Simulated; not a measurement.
# Simulated XPS, UPS and emission spectra of PtTe2, part 2 of 4

What would valence photoemission of PtTe2 look like, and what sets its shape?

What experiments report for this system:
- Band energy, type-II Dirac point, binding energy below Fermi level: 0.8 eV (ARPES (earlier work); rounded literature ARPES value quoted in the introduction). Quoted in “Topological Type-II Dirac Fermions Approaching the Fermi Level in a Transition Metal Dichalcogenide NiTe2”, 2018, arxiv:1808.07610.
- Band energy, new 3D Dirac-like dispersion, seen near kz of D, relative to Fermi level: -1.4 eV (ARPES; flux-grown single crystal; Dirac-like feature marked by arrow in ARPES map; energy belongs to a kz near the bulk Dirac point D). “New three-dimensional dispersion in the type-II Dirac semimetals PtTe2 and PdTe2 revealed through Angle Resolved Photoemission Spectroscopy”, 2024, arxiv:2312.15371.
- Band energy, type-II Dirac point, depth below the Fermi level: 0.8 eV (observed value quoted from earlier work; Rounded literature value quoted in passing; depth is relative to the Fermi level, so it depends on the doping of the cited sample.). Quoted in “Defect-induced helicity dependent terahertz emission in Dirac semimetal PtTe2 thin films”, 2024, pmc:10960839.

DFT, PBE, plane-wave PAW, default files, scalar-relativistic (the session's first sound run).

So far: The structure; Self-consistent run, DOS and bands.

The database entry behind the starting cell differs from later determinations by our own check (about 0.4 % short, ideal inner coordinate), so it need not match the best structure at ambient conditions.

## 2. Self-consistent run, DOS and bands (continued)

ELF in the ac plane at fractional y = 0.000, with atoms of Pt within 0.2 Å of it. It is the smooth field of the valence electrons, not physical close to the nuclei.

Ten even steps from '_' (0.01) to '@' (0.68), each cell a mean:
```
@@@@%%++====------====**%%@@
@@%%**====++++++++++====##@@
##**====************++==++**
++====++**####**####**======
------==**##########**==----
::::::==**##########++--::::
__....::==**######++--::..__
______..::==++++==--::..____
________..::----::::..______
________::--====--::..______
____..::==++**##**++--..____
....::--++########**==--::..
------==**##########**==----
======++**##########**======
**++====**##****####++====**
@@##++==++**++++**++====**%%
@@@@##++======--======++%%@@
@@@@%%++==----::----==**@@@@
```
Columns run along a (4.0 Å), rows up along c (5.2 Å). Atoms in or near the plane, at fractional coordinates: Pt at (0.00, 0.00).

Electrostatic potential energy in the ac plane at fractional y = 0.000, with atoms of Pt within 0.2 Å of it. With pseudopotentials it is smooth inside the atoms' cores, unlike the true potential.

Ten even steps from '0' (-61 eV) to '9' (18 eV), each cell a mean:
```
00369999998610
12589999998731
56899998999876
88999988899998
99999988899999
99999988999999
99999999999999
99999999999999
99999999999999
99999999999999
99999999999999
99999999999999
99999988899999
99999988899999
67899988999987
23689999999853
00379999998620
00269999998510
```
Columns run along a (4.0 Å; values clipped at the 3rd and 97th percentile), rows up along c (5.2 Å). Atoms in or near the plane, at fractional coordinates: Pt at (0.00, 0.00).

Recipe: projected DOS times atomic cross section and asymmetry factor (linear light, 54.7° from the polarisation), occupied states only, Fermi edge at 77 K, a Lorentzian width of 0.2 eV growing by 0 eV per eV of binding energy, and a resolution of 0.1 eV. Curves are cut 10 eV under the photon energy, above any shell that the free atom's threshold puts out of reach, or at the lower edge of the window: 11.2 eV at 21.2 eV, 15.8 eV at 150 eV, 15.8 eV at 1486.7 eV and 15.8 eV at 8047.8 eV. A star in tables and legends marks shells that hold the states left over by the projection (1.2 % of the filled ones), a stand-in for orbitals that the files don't project on. Matrix elements of the solid and inelastic losses aren't modelled, nor non-dipole terms, which matter above 3 keV.

How the area divides among the shells (%):

| shell | 21.2 eV | 150 eV | 1486.7 eV | 8047.8 eV |
| --- | --- | --- | --- | --- |
| Pt 6s | 0.1 | 1.2 | 0.8 | 2.1 |
| Pt 5d | 73.9 | 49.1 | 69.9 | 54.8 |
| Te 5s | 0.0 | 24.1 | 11.2 | 22.3 |
| Te 5p | 25.8 | 25.4 | 17.9 | 20.6 |

Cross sections used, in Mb an electron:

```
shell  21.2 eV  150 eV  1486.7 eV  8047.8 eV
Pt 6s    0.067  0.0059     2.6e-4     1.4e-5
Pt 5d      3.6   0.023     0.0022     3.4e-5
Te 5s    0.034   0.027     8.4e-4     3.3e-5
Te 5p      1.4   0.013     6.2e-4     1.4e-5
```

At the Fermi level the DOS is 1.06 states/eV a cell, and on the broadened curves Te 5p holds 61 % of the total there.

## 3. With spin–orbit coupling

This step: DFT, PBE, plane-wave PAW, default files, with spin-orbit coupling.

Spin–orbit coupling splits and shifts levels of heavy atoms, so the bands are solved again with spinors.

input.yaml

```yaml
crystal:
  lattice:
    - [4.01, 0.0, 0.0]
    - [-2.005, 3.4727618692, 0.0]
    - [0.0, 0.0, 5.201]
  atoms:
    - { symbol: Pt, position: [0.0, 0.0, 0.0] }
    - { symbol: Te, position: [0.6666666667, 0.3333333333, 0.75] }
    - { symbol: Te, position: [0.3333333333, 0.6666666667, 0.25] }
kpoints:
  mp_grid: { grid: [6, 6, 6] }
  band_path:
    path:
      - [[0.0, 0.0, 0.0], [0.5, 0.0, 0.0], [0.333333, 0.333333, 0.0], [0.0, 0.0, 0.0], [0.0, 0.0, 0.5], [0.5, 0.0, 0.5], [0.333333, 0.333333, 0.5], [0.0, 0.0, 0.5]]
      - [[0.5, 0.0, 0.5], [0.5, 0.0, 0.0]]
      - [[0.333333, 0.333333, 0.5], [0.333333, 0.333333, 0.0]]
    npoints: 10
scf:
  occupations: { method: fermi_dirac, width: 0.02 }
  n_extra_bands: 20
hamiltonian:
  xc: pbe
  pseudopotentials: { kind: paw_fr }
output:
  forces: true
  stress: true
  dos:
    projected: true
    de: 0.05
    e_range: [-30, 12]
    nscf_kmesh: { grid: [12, 12, 10] }
    method: { smearing: { sigma: 0.08, scheme: gaussian } }
  fatbands: true
magnetization:
  noncollinear: true
  spin_orbit: true
```

Launch:

```console
$ dft run input.yaml --threads 2 --pin off --max-ram 4096MiB --backend cpu --events-out ev --progress --plain --runs-dir out
```

Numbers of over 12 decimals in the logs are rounded to 6 here.

The program printed:

```text
[...]
non-collinear run that drives no moment, with spin-orbit: no starting moment large enough to seed its density (crystal.atoms[].spin), no starting occupations that ask for one, no magnetisation constraint and no magnetic field, so the semilocal B_xc is pinned to zero
Crystal: 3 atoms, lattice volume = 72.428 Å³
Basis set: ecut = 420 eV, 1409 PW (Γ), exchange–correlation on 54×54×72 points (8 copies of the dense FFT grid, shifted against one another)
Bands: 70, of which v1, the nominal top of the filled ones, is band 50 counted from 1 (49 counted from 0)
Symmetry: 12 space group operations + 12 with time reversal
[...]
k-points: 34 of 216
Projection manifold: j_resolved (fully-relativistic pseudo-atomic orbitals)
[...]
SCF iter   1: F=—  HF=-26524.899926 eV  |F-HF|=—  |Δ(HF+E_count)|=         —  Δρ=7.74e-2  dr2=5.60e0  dr2_m=0.00e0 (ungated)  ethr=3.10e-3  |M|=0.00e0 ∫|m|=0.00e0 μB  |m|>n=0.0e0 m-floor=0.0e0 τ_xc=0.0e0  β_m=0.30  ⟨swp⟩=7.7  Hψ=6055  notcnv=0  defer=170
[...]
spin=Noncollinear: Resta preconditioning applied to the charge; magnetization (m_x, m_y, m_z) channels mix plain (no charge-response kernel on spin).
SCF iter   2: F=—  HF=-26523.978921 eV  |F-HF|=—  |Δ(HF+E_count)|=   9.21e-1  Δρ=2.85e-2  dr2=3.41e-1  dr2_m=0.00e0 (ungated)  ethr=3.10e-3  |M|=0.00e0 ∫|m|=0.00e0 μB  |m|>n=0.0e0 m-floor=0.0e0 τ_xc=0.0e0  β_m=0.34  ⟨swp⟩=2.4  Hψ=1772  notcnv=0  defer=464
[...]
SCF iter   8: F=-26523.944343 eV  HF=-26523.944343 eV  |F-HF|=1.03e-8  |Δ(HF+E_count)|=   6.68e-7  Δρ=6.61e-6  dr2=3.01e-8  dr2_m=0.00e0 (ungated)  ethr=2.00e-10  |M|=0.00e0 ∫|m|=0.00e0 μB  |m|>n=0.0e0 m-floor=0.0e0 τ_xc=0.0e0  ⟨swp⟩=10.5  Hψ=6798  notcnv=0
SCF 1 converged in 8 iterations: F = -26523.944343 eV  dr2 = 3.01e-8
[...]
NSCF: frozen V_eff on 93 k-points
[...]
SCF converged after 8 iterations
Magnetization: |M| = 0.0000 μB,  M = (+0.0000, +0.0000, +0.0000) μB
Absolute magnetization: 0.0000 μB (∫|m|)
  site 0: m = (+0.0000, +0.0000, +0.0000) μB, |m| = 0.0000 μB  (R = 1.10 Å)
  site 1: m = (+0.0000, +0.0000, +0.0000) μB, |m| = 0.0000 μB  (R = 1.10 Å)
  site 2: m = (+0.0000, +0.0000, +0.0000) μB, |m| = 0.0000 μB  (R = 1.10 Å)
Free energy (F): -26523.944343 eV
[...]
Internal energy: -26523.942518 eV  (E = F + TS)
E sigma→0 (E₀):  -26523.943431 eV
Entropy (-TS):   -0.001825 eV (-0.608 meV/atom)
Fermi energy:    14.143077 eV
[...]
--- Forces (eV/Å), atoms counted from 1 ---
  atom   1  Pt    -0.00000000     0.00000000     0.00000000
  atom   2  Te    -0.00000000    -0.00000000    -1.03463033
  atom   3  Te     0.00000000     0.00000000     1.03463033
  max |Σ_I F_I| component: 7.23e-20 eV/Å
--- Stress (GPa, compression-positive) ---
        9.082139       0.000000      -0.000000
       -0.000000       9.082139       0.000000
       -0.000000       0.000000       8.060420
  P = ⅓ Tr σ = 8.7416 GPa (87.416 kbar)
--- Band table (eV; the first three rows and the last of 34) ---
  k-point 0: bands = [... 46 lower, 13.9735, 13.9735, 15.2562, 15.2562, 15.3684, 15.3684, 15.5602, 15.5602, ... 16 higher]
  k-point 1: bands = [... 46 lower, 13.7734, 13.7734, 14.9027, 14.9027, 15.5154, 15.5154, 15.6717, 15.6717, ... 16 higher]
  k-point 2: bands = [... 46 lower, 13.4780, 13.4780, 13.6958, 13.6958, 16.0097, 16.0097, 16.2291, 16.2291, ... 16 higher]
  k-point 33: bands = [... 46 lower, 11.4046, 11.4046, 11.4957, 11.4957, 16.4301, 16.4301, 16.6932, 16.6932, ... 16 higher]
```

The job ended after 2.4 min (2 threads of Arm Neoverse V2, shared host; peak memory 0.99 GiB).

This step gave:

- free energy: -26523.9443 eV
- energy at zero smearing: -26523.9434 eV
- smearing term TS: 0.001825 eV
- Fermi energy: 14.14 eV
- pressure: 8.742 GPa
- share of occupied states in no projected shell: 0.0126 of the occupied states in the window
- DOS at the Fermi level: 1.148 states/eV/cell

Electronic bands along the path, in eV, zero at the Fermi level; # counts the bands kept:

```
    point    #19    #20    #21    #22    #23    #24    #25    #26
        Γ  -0.24  -0.24   1.04   1.04   1.15   1.15   1.34   1.34
  halfway  -2.00  -2.00  -1.00  -1.00   1.25   1.25   1.97   1.97
        M  -3.32  -3.32  -2.86  -2.86   0.19   0.19   2.51   2.51
  halfway  -2.98  -2.98  -1.86  -1.86  -0.03  -0.03   1.06   1.06
        K  -2.16  -2.16  -2.05  -2.05  -0.22  -0.22  -0.17  -0.17
  halfway  -2.47  -2.47  -0.18  -0.18   0.61   0.61   1.53   1.53
        Γ  -0.24  -0.24   1.04   1.04   1.15   1.15   1.34   1.34
  halfway  -0.60  -0.60   0.10   0.10   1.53   1.53   1.73   1.73
        A  -1.43  -1.43  -0.86  -0.86   2.10   2.10   2.31   2.31
  halfway  -1.51  -1.51  -0.90  -0.90   0.66   0.66   0.84   0.84
        L  -2.91  -2.91  -0.84  -0.84   0.55   0.55   1.35   1.35
  halfway  -2.71  -2.71  -2.11  -2.11   1.56   1.56   2.16   2.16
        H  -2.81  -2.81  -2.72  -2.72   2.21   2.21   2.48   2.48
  halfway  -1.69  -1.69  -1.31  -1.31   0.28   0.28   1.54   1.54
        A  -1.43  -1.43  -0.86  -0.86   2.10   2.10   2.31   2.31
jump to L  -2.91  -2.91  -0.84  -0.84   0.55   0.55   1.35   1.35
  halfway  -3.17  -3.17  -1.84  -1.84   1.19   1.19   1.49   1.49
        M  -3.32  -3.32  -2.86  -2.86   0.19   0.19   2.51   2.51
jump to H  -2.81  -2.81  -2.72  -2.72   2.21   2.21   2.48   2.48
  halfway  -2.57  -2.57  -2.48  -2.48   0.97   0.97   1.05   1.05
        K  -2.16  -2.16  -2.05  -2.05  -0.22  -0.22  -0.17  -0.17
```

Of the projections kept (Pt s, Pt d, Te s, Te p, not projected), the largest for each band there; the rest of the weight can lie on other orbitals:

```csv
point,#19,#20,#21,#22,#23,#24,#25,#26
Γ,Te p 0.95,Te p 0.95,Te p 0.67,Te p 0.67,Te p 0.73,Te p 0.73,Te p 0.88,Te p 0.88
M,Te p 0.97,Te p 0.97,Pt d 0.58,Pt d 0.58,Te p 0.50,Te p 0.50,Te p 0.78,Te p 0.78
K,Te p 0.72,Te p 0.72,Te p 0.55,Te p 0.55,Te p 0.50,Te p 0.50,Te p 0.45,Te p 0.45
Γ,Te p 0.95,Te p 0.95,Te p 0.67,Te p 0.67,Te p 0.73,Te p 0.73,Te p 0.88,Te p 0.88
A,Te p 0.37,Te p 0.37,Te p 0.98,Te p 0.98,Te p 0.70,Te p 0.70,Te p 0.76,Te p 0.76
L,Te p 0.94,Te p 0.94,Te p 0.90,Te p 0.90,Te p 0.68,Te p 0.68,Te p 0.47,Te p 0.47
```

Maxima picked by a test of local sharpness, so broad peaks and shoulders can be missing; peaks within 0.45 eV of a curve's cut are left out. Valence peaks, by row:

```
photon energy (eV)  binding energy (eV)  height (% of the maximum within 13 eV)  main shell  its share (%)
              21.2                    6                                     100       Pt 5d           56.4
              21.2                  4.5                                      88       Pt 5d          65.29
              21.2                  3.7                                   90.28       Pt 5d          70.62
              21.2                  3.2                                   66.04       Pt 5d          52.06
              21.2                  2.8                                   69.65       Te 5p          54.32
              21.2                    2                                    53.7       Te 5p          70.21
              21.2                  1.3                                    37.8       Te 5p          80.69
              21.2                 0.15                                   18.07       Te 5p           75.3
              40.8                11.95                                    13.1       Pt 5d          78.78
              40.8                    6                                   90.37       Pt 5d          95.32
              40.8                  4.3                                   93.29       Pt 5d          97.12
              40.8                  3.7                                     100       Pt 5d          97.37
              40.8                 2.85                                   52.18       Pt 5d             93
              40.8                 0.15                                   7.975       Pt 5d          82.98
                60                11.95                                   17.53       Pt 5d          59.54
                60                    6                                   89.36       Pt 5d          97.54
                60                  4.3                                   93.18       Pt 5d          98.38
                60                  3.7                                     100       Pt 5d          98.51
                60                 2.85                                   50.93       Pt 5d           96.4
                60                 0.15                                   7.401       Pt 5d          90.46
              1487                11.95                                    48.2       Te 5s          77.67
              1487                    6                                   96.57       Pt 5d          79.87
              1487                 4.35                                   94.21       Pt 5d          85.67
              1487                  3.7                                     100       Pt 5d          87.17
              1487                 2.85                                      60       Pt 5d          72.42
              1487                 0.15                                   12.14       Pt 5d          48.82
              9252                11.95                                     100       Te 5s          90.65
              9252                    6                                   83.77       Pt 5d           70.9
              9252                  4.5                                   80.85       Pt 5d          74.84
              9252                  3.7                                   84.86       Pt 5d          79.11
              9252                 2.85                                   54.26       Pt 5d          61.66
              9252                    2                                   37.15       Te 5p          45.93
              9252                 0.15                                    12.5       Te 5p          49.28
```

Spectra as before, but with a recipe of its own (widths, and in some runs the light), which changes peak heights and what is resolved: Gaussian 0.15 eV, Lorentzian 0.2 eV plus 0 times the binding energy, linear light, analyser at 0°, Fermi edge at 77 K; some photon energies differ too.

The two runs compared:

```csv
quantity,this run,base run,difference
DOS at the Fermi level (states/eV/cell),1.1482,1.0593,0.0889
```

(Part 2 of 4 ends here.)

[Logs are printed without paths, hosts, clocks, repeated set-up lines and the standing remarks that a program may print on its own settings, such as how far it seeks lower states.]

[Hosts, paths, dates, database ids (printed as entryN), source tags and the programs' standing remarks are cut or masked in the printed files.]

[Maps of the electrostatic potential energy from the program leave out the sawtooth potential of an applied field or a dipole correction, so their vacuum need not be flat; work functions include it.]

[Peak lists hold at most the 14 tallest peaks of each spectrum; further lines can be left out.]
